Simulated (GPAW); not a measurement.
# Collinear magnetic orders of CeCoSi with GPAW

A self-consistent run ends on one state, which hangs on the start. Several orders of CeCoSi are started in GPAW and their energies compared.

Main program and level: GPAW 26.7.0; PBE with U = 6 eV on Ce f; plane waves with GPAW's PAW setups, scalar-relativistic.

## 1. Starting point

Symmetry: P4/nmm, No. 129, tetragonal system. The conventional cell has a = 4.024 Å, b = 4.024 Å, c = 6.843 Å, α = 90.00°, β = 90.00°, γ = 90.00°. Nearest to Ce lie 4 Co at 2.96 Å and 6 Si at 3.02 to 3.52 Å. Nearest to Co lie 4 Si at 2.32 Å and 4 Co at 2.85 Å and 4 Ce at 2.96 Å. Nearest to Si lie 4 Co at 2.32 Å and 6 Ce at 3.02 to 3.52 Å. Farther neighbours are not listed.

The cell comes from a database of computed structures and need not be the stable phase.

## 2. Start 1: ferro ++++

The parallel start comes first: it fits the smallest cell, keeps the most symmetry and shows whether parallel moments form. A Hubbard term is added for the open shell, at a value in common use.

order1.py

```python
import json
import numpy as np
from ase import Atoms
from ase.parallel import paropen, parprint
from gpaw import GPAW

atoms = Atoms(['Ce', 'Ce', 'Co', 'Co', 'Si', 'Si'],
    cell=[[4.0243324, 0.0, 0.0],
         [0.0, 4.0243324, 0.0],
         [0.0, 0.0, 6.84343153]],
    scaled_positions=[[0.0, 0.5, 0.31676804],
         [0.5, 0.0, 0.68323196],
         [0.0, 0.0, 0.0],
         [0.5, 0.5, 0.0],
         [0.0, 0.5, 0.83063469],
         [0.5, 0.0, 0.16936531]],
    pbc=True,
    magmoms=[1.0, 1.0, 2.0, 2.0, 0.0, 0.0])
atoms.calc = GPAW(mode={'name': 'pw', 'ecut': 700},
    xc='PBE',
    kpts={'size': (10, 10, 6), 'gamma': True},
    occupations={'name': 'fermi-dirac', 'width': 0.1},
    convergence={'density': 1e-05, 'energy': 1e-05},
    maxiter=200,
    setups={'Ce': ':f,6.0'},
    txt='order1.txt')
e = atoms.get_potential_energy(force_consistent=True)
res = {'free_energy': e, 'energy_sigma0': atoms.get_potential_energy(), 'fermi_energy': atoms.calc.get_fermi_level()}
res['moments'] = atoms.get_magnetic_moments().tolist()
res['total'] = atoms.get_magnetic_moment()
parprint('site moments (muB):', np.round(res['moments'], 3))
parprint(f"total moment: {res['total']:.3f} muB")
parprint(f'free energy: {e:.6f} eV')
atoms.calc.write('order1.gpw')
with paropen('results.json', 'w') as f:
    json.dump(res, f)
```

The run is started by

```bash
OMP_NUM_THREADS=1 mpirun -n 4 gpaw python order1.py > order1.log
```

Numbers of over 12 decimals in the logs are rounded to 6 here.

Output:

```text
site moments (muB): [ 0.949  0.949  0.345  0.345 -0.011 -0.011]
total moment: 2.727 muB
free energy: -40.895135 eV

--- order1.txt ---
Input parameters:
  mode=PW(ecut=700),
  convergence={'density': 1e-05, 'energy': 1e-05},
  kpts=MonkhorstPack(size=(10, 10, 6), gamma=True),
  maxiter=200,
  occupations=Occupations(name='fermi-dirac', width=0.1),
  setups={'Ce': ':f,6.0'},
  xc=XC(name='PBE')

Diagonalizing LCAO Hamiltonian
Converting LCAO to pw mode
   .---------.
  /|         |
 *Si         |
 | |         |
 | |         |
 | |  Ce     |
 |Ce         |
 | |         |
 | .---------.
 |/   Sio   /
 Co--------*

Atoms  # Å, Bohr magnetons
|   | symbol |        x |        y |        z |    initial magnetic moments |
|---|--------|----------|----------|----------|-----------------------------|
| 0 |     Ce | 0.000000 | 2.012166 | 2.167780 | ( 0.0000,  0.0000,  1.0000) |
| 1 |     Ce | 2.012166 | 0.000000 | 4.675651 | ( 0.0000,  0.0000,  1.0000) |
| 2 |     Co | 0.000000 | 0.000000 | 0.000000 | ( 0.0000,  0.0000,  2.0000) |
| 3 |     Co | 2.012166 | 2.012166 | 0.000000 | ( 0.0000,  0.0000,  2.0000) |
| 4 |     Si | 0.000000 | 2.012166 | 5.684392 | ( 0.0000,  0.0000,  0.0000) |
| 5 |     Si | 2.012166 | 0.000000 | 1.159040 | ( 0.0000,  0.0000,  0.0000) |

Unit cell  # Å
| periodic |        x |        y |        z |  lengths |    angles |
|----------|----------|----------|----------|----------|-----------|
|      yes | 4.024332 | 0.000000 | 0.000000 | 4.024332 | 90.000000 |
|      yes | 0.000000 | 4.024332 | 0.000000 | 4.024332 | 90.000000 |
|      yes | 0.000000 | 0.000000 | 6.843432 | 6.843432 | 90.000000 |

Number of symmetries: 8

BZ-sampling:
  Number of BZ points: 600
  Number of IBZ points: 84

  Monkhorst-Pack size: [10, 10, 6]
  Monkhorst-Pack shift: [0.05, 0.05, 0.083333]

K-points  # in reciprocal-cell coordinates
|     |                                coordinates |     weight |
|-----|--------------------------------------------|------------|
|   0 | (  0.00000000,   0.00000000,   0.00000000) | 0.00166667 |
|   1 | (  0.00000000,   0.00000000,   0.16666667) | 0.00333333 |
|   2 | (  0.00000000,   0.00000000,   0.33333333) | 0.00333333 |
|   3 | (  0.00000000,   0.00000000,   0.50000000) | 0.00166667 |
|   4 | (  0.10000000,   0.00000000,   0.00000000) | 0.00666667 |
|   5 | (  0.10000000,   0.00000000,   0.16666667) | 0.01333333 |
|   6 | (  0.10000000,   0.00000000,   0.33333333) | 0.01333333 |
|   7 | (  0.10000000,   0.00000000,   0.50000000) | 0.00666667 |
|   8 | (  0.10000000,   0.10000000,   0.00000000) | 0.00666667 |
|   9 | (  0.10000000,   0.10000000,   0.16666667) | 0.01333333 |
| ... |                                            |            |
|  83 | (  0.50000000,   0.50000000,   0.50000000) | 0.00166667 |

Plane wave coefficients: 4694
Cutoff: 700.0 eV

Spin-components: 2 (collinear spins)
Bands:           38
Projectors:      38
Spin-degeneracy: 1
Datatype:        complex128

Parallelization:
  kpt:    4
  domain: 1
  band:   1

Density:
  Valence electrons: 50.0
  Components: 2
  Grid points: [25 25 42]
  Charge: 0.0  # |e|

Potential:
  Grid points: [25 25 42]

species:
  Ce:
    name:    Cerium
    Z:       58.0
    valence: 12
    core:    46
    charge:  0.0  # [|e|]
    Hubbard: {U: 6.0,  # eV
              l: 3,
              scale: True}
    compensation charges:
      type: gauss
      rc: 0.35  # [Å]
      lmax: 2
    cutoffs:
      filter: 1.17  # [Å]
      core: 2.14  # [Å]
    projectors
    | kind |    occ | energy [eV] | rcut [Å] |
    |------|--------|-------------|----------|
    |   5s |  2.000 |     -40.589 |    1.164 |
    |   6s |  2.000 |      -3.745 |    1.164 |
    |   5p |  6.000 |     -23.225 |    1.164 |
    |   6p |  0.000 |      -1.348 |    1.164 |
    |   5d |  1.000 |      -3.058 |    1.164 |
    |   4f |  1.000 |      -5.376 |    1.164 |
    |    d |        |      24.153 |    1.164 |
    |    f |        |      21.835 |    1.164 |

    Using partial waves for Ce as LCAO basis

  Co:
    name:    Cobalt
    Z:       27.0
    valence: 9
    core:    18
    charge:  0.0  # [|e|]
    compensation charges:
      type: gauss
      rc: 0.32  # [Å]
      lmax: 2
    cutoffs:
      filter: 1.87  # [Å]
      core: 2.55  # [Å]
    projectors
    | kind |    occ | energy [eV] | rcut [Å] |
    |------|--------|-------------|----------|
    |   4s |  2.000 |      -5.469 |    1.005 |
    |   4p |  0.000 |      -1.277 |    1.058 |
    |   3d |  7.000 |      -8.205 |    1.005 |
    |    s |        |      21.742 |    1.005 |
    |    p |        |      25.934 |    1.058 |
    |    d |        |      19.007 |    1.005 |

    Using partial waves for Co as LCAO basis

  Si:
    name:    Silicon
    Z:       14.0
    valence: 4
    core:    10
    charge:  0.0  # [|e|]
    compensation charges:
      type: gauss
      rc: 0.33  # [Å]
      lmax: 2
    cutoffs:
      filter: 1.86  # [Å]
      core: 2.06  # [Å]
    projectors
    | kind |    occ | energy [eV] | rcut [Å] |
    |------|--------|-------------|----------|
    |   3s |  2.000 |     -10.812 |    1.058 |
    |   3p |  2.000 |      -4.081 |    1.058 |
    |    s |        |      16.399 |    1.058 |
    |    p |        |      23.130 |    1.058 |
    |    d |        |       0.000 |    1.058 |

    Using partial waves for Si as LCAO basis

Reference energy: -573786.753641  # eV

eigensolver:
  PPCG
  Converge bands: occupied
  niter=2

density mixing:
  MSR1-Mixer
  Pratt-step length: 0.05
  Maximum mixing coefficient: 0.75
  Old densities: 10
  SVD Regularization: 0.005
  Good broyden scale: 1.0
  Trust region scale: 1.0
  Backstep threshold: 4.0
  History deletion threshold: 6.0
  Fourier metric: weight=20.0, sigma=0.015

occupation numbers:
  Fermi-Dirac:
    width: 0.1000  # eV

poisson solver:
  ecut: 5600.0  # eV

xc functional:
  name: PBE with 2 nearest neighbor stencil

convergence criteria:
- Maximum integral of absolute [dens]ity change: 1e-05 electrons / valence electron
- Maximum [total energy] change in last 3 cyles: 1e-05 eV / valence electron
- Maximum integral of absolute [eigenst]ate change: 4e-08 eV^2 / valence electron
maximum number of iterations: 200

SCF iterations
|iter     |      energy | eigst |  dens |  magmom |
|---------|-------------|-------|-------|---------|
|iter:   1|  -39.033065 | +0.65 |       |  +6.0094|
|iter:   2|  -38.364400 | -0.48 | -0.82 |  +5.8546|
|iter:   3|  -39.049045 | -0.48 | -0.90 |  +5.2752|
|iter:   4|  -38.373279 | -0.54 | -0.86 |  +4.6983|
|iter:   5|  -38.584197 | -0.84 | -1.11 |  +3.9319|
|iter:   6|  -38.834971 | -0.66 | -1.24 |  +2.8861|
|iter:   7|  -38.758853 | -1.04 | -1.24 |  +2.2077|
|iter:   8|  -39.077072 | -1.21 | -1.64 |  +2.3913|
|iter:   9|  -39.078117 | -1.54 | -1.37 |  +2.3841|
|iter:  10|  -39.261312 | -1.40 | -1.38 |  +2.2811|
|iter:  11|  -39.419353 | -1.87 | -1.48 |  +2.4775|
|iter:  12|  -39.554614 | -0.98 | -1.31 |  +2.5693|
|iter:  13|  -39.262481 | -1.16 | -1.40 |  +2.4400|
|iter:  14|  -39.766631 | -1.57 | -1.45 |  +2.4974|
|iter:  15|  -40.808049 | -0.56 | -1.43 |  +2.6915|
|iter:  16|  -40.744879 | -1.58 | -1.84 |  +2.6770|
|iter:  17|  -40.844135 | -1.45 | -1.88 |  +2.8051|
|iter:  18|  -40.830177 | -2.42 | -1.92 |  +2.8025|
|iter:  19|  -40.837055 | -2.56 | -2.18 |  +2.7730|
|iter:  20|  -40.836823 | -3.23 | -2.64 |  +2.7536|
|iter:  21|  -40.836218 | -3.33 | -2.85 |  +2.7537|
|iter:  22|  -40.836604 | -4.01 | -2.88 |  +2.7367|
|iter:  23|  -40.836464c| -4.20 | -3.33 |  +2.7284|
|iter:  24|  -40.836433c| -5.41 | -3.83 |  +2.7278|
|iter:  25|  -40.836401c| -6.31 | -4.18 |  +2.7271|
|iter:  26|  -40.836379c| -6.69 | -4.48 |  +2.7267|
|iter:  27|  -40.836374c| -7.23 | -4.70 |  +2.7267|
|iter:  28|  -40.836374c| -7.55c| -4.66 |  +2.7267|
|iter:  29|  -40.836375c| -7.66c| -5.10c|  +2.7268|

Converged in 29 steps
Energy contributions relative to reference atoms: (reference = -573786.753641)

Energy contributions:
  Kinetic:          59.663466
  Coulomb:         -45.698773
  Zero:             -0.653860
  External:          0.000000
  Xc:              -54.088448
  Entropy:          -0.117521
  Spinorbit:         0.000000
  ----------------------------
  Free energy:     -40.895135
  Extrapolated:    -40.836375

dipole moment: (-45.204409, -45.204409, -36.874042)  # |e|*Ang

Total magnetic moment: (0.000000, 0.000000, 2.726826)

Local magnetic moments
|        x |        y |         z |
|----------|----------|-----------|
| 0.000000 | 0.000000 |  0.948766 |  # Ce   0
| 0.000000 | 0.000000 |  0.948766 |  # Ce   1
| 0.000000 | 0.000000 |  0.345429 |  # Co   2
| 0.000000 | 0.000000 |  0.345500 |  # Co   3
| 0.000000 | 0.000000 | -0.011063 |  # Si   4
| 0.000000 | 0.000000 | -0.011063 |  # Si   5

Fermi level: 10.755
Eigenvalues  # (at kpt = [0.000, 0.000, 0.000])
| band index |      eig [eV] | occ [0-1] |      eig [eV] | occ [0-1] |
|------------|---------------|-----------|---------------|-----------|
|          0 |       -23.618 |     1.000 |       -23.158 |     1.000 |
|        ... |               |           |               |           |
|         16 |         8.500 |     1.000 |         8.576 |     1.000 |
|         17 |         8.500 |     1.000 |         8.576 |     1.000 |
|         18 |         8.669 |     1.000 |         9.871 |     1.000 |
|         19 |         8.756 |     1.000 |         9.871 |     1.000 |
|         20 |         9.676 |     1.000 |         9.912 |     1.000 |
|         21 |         9.676 |     1.000 |        10.281 |     0.991 |
|         22 |         9.746 |     1.000 |        10.788 |     0.419 |
|         23 |        10.020 |     0.999 |        10.874 |     0.233 |
|         24 |        10.043 |     0.999 |        11.086 |     0.035 |
|         25 |        10.836 |     0.307 |        11.197 |     0.012 |
|         26 |        10.990 |     0.088 |        12.893 |     0.000 |
|         27 |        11.072 |     0.040 |        13.218 |     0.000 |
|         28 |        13.037 |     0.000 |        13.218 |     0.000 |
|         29 |        13.037 |     0.000 |        13.448 |     0.000 |
|         30 |        13.143 |     0.000 |        13.448 |     0.000 |
|        ... |               |           |               |           |
|         37 |        14.686 |     0.000 |        15.317 |     0.000 |

No gap
No difference between direct/indirect transitions
```

Run time: 5.3 min. Hardware: 4 MPI ranks of Arm Neoverse V2, shared host; peak memory 1.6 GiB; 21 min of CPU time.

Spin moment in the augmentation sphere by atom:

```tsv
atom	spin moment in the augmentation sphere (μB)
Ce1	0.949
Ce2	0.949
Co3	0.345
Co4	0.345
Si5	-0.011
Si6	-0.011
```

This step gave:

```
magnetization : 2.727 μB
final state   : ferromagnetic
```

After 29 cycles the largest moment stands at 0.949 μB.

(Part 1 of 2 ends here.)

[Logs and program files are shortened in this print: banners, set-up blocks, solver, clock and traceback lines can be left out without a mark of their own.]

[Logs are printed without paths, hosts, clocks, repeated set-up lines and the standing remarks that a program may print on its own settings, such as how far it seeks lower states.]

[Hosts, paths, dates, database ids (printed as entryN), source tags and the programs' standing remarks are cut or masked in the printed files.]

[Where a cell is said to come from a database of computed structures, the database is the Materials Project.]
